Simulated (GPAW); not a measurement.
# A resonance of the O K edge of MnO2 (P-3m1) against bond length

The cell was scaled uniformly, with the atoms at fixed fractional places, and the O K spectrum of atom 2 (3 Mn at 1.90 Å (pyramidal, site symmetry 3m) at V × 1) was computed each time (GPAW, LDA + U (Mn 3.9 eV), full core hole (charged cell), 12-atom cell with 5.4 Å between holes, 4×4×4 k points, dipole transitions, Gaussian full width 0.9 eV up to 4 eV, rising linearly to 3.5 eV at 25 eV). One of the maxima over 12 eV that can be followed through the series is drawn at random; its energy counts from each run's own zero, the lowest empty level, and is refined by a parabola through three grid points.

| volume | nearest distance R (Å) | maximum (eV) |
| --- | --- | --- |
| V × 0.91 | 1.844 | ? |
| V × 0.94 | 1.864 | 12.95 |
| V × 1 | 1.903 | 13.31 |
| V × 1.03 | 1.922 | 13.23 |

Question: A scattering resonance should follow E = a + b/R². Fit this to the given rows and predict the maximum at V × 0.91.

With x = 1/R²: 0.28781, 0.27614 and 0.27070 Å⁻², mean 0.27822; the mean of E is 13.163 eV. Σ(x − x̄)(E − Ē) = -0.002852 and Σ(x − x̄)² = 0.0001528, so b = -18.7 eV Å² and a = 13.163 − -18.7 × 0.27822 = 18.36 eV. The line passes the given rows within 0.11 eV. At R = 1.844 Å, x = 0.29409 and E = 12.87 eV. The run gives 12.82 eV: the extrapolation misses by +0.05 eV, against a total move of -0.41 eV over the series. The offset a shouldn't be read as the rule's energy origin: the zero itself moves with volume. The maximum doesn't fall as the bonds lengthen (b isn't clearly positive), so it doesn't behave as a scattering resonance against this zero. Over so small a range of R any smooth trend fits this form. The hole lies in one spin channel, while the script sums the empty states of both and takes the lower zero; where the two channels are split, this blurs and shifts the curve. The spins start ferromagnetically in a simple order, which needn't be the measured one; gap and edge can depend on it.

Measured cost of this study's runs, whether or not they are used above (GPAW, LDA+U, spin-polarised, MnO2, cutoff 500 eV), all on 2 MPI ranks of Arm Neoverse V2, shared host:

| run | atoms | k-mesh | spectrum's k-mesh | empty bands | core hole | wall time |
| --- | --- | --- | --- | --- | --- | --- |
| SCF | 3 | 10×10×6 | – | – | – | 20 s |
| core-level spectrum | 12 | 3×3×3 | 4×4×4 | 100 | FCH | 8.7 min |
| core-level spectrum | 12 | 3×3×3 | 4×4×4 | 93 | FCH | 7.8 min |
| core-level spectrum | 12 | 3×3×3 | 4×4×4 | 96 | FCH | 8.2 min |
| core-level spectrum | 12 | 3×3×3 | 4×4×4 | 103 | FCH | 9.7 min |

[Hosts, paths, dates, database ids (printed as entryN), source tags and the programs' standing remarks are cut or masked in the printed files.]

[Lists of maxima count a maximum above −3 eV only where it reaches 4 % of the highest in the window and stands out from its surroundings by 2 % of it (1.5 % where it reaches 55 %); shoulders and weaker maxima are passed over, and of the rest the first, up to two pre-edge ones and the few strongest are named.]
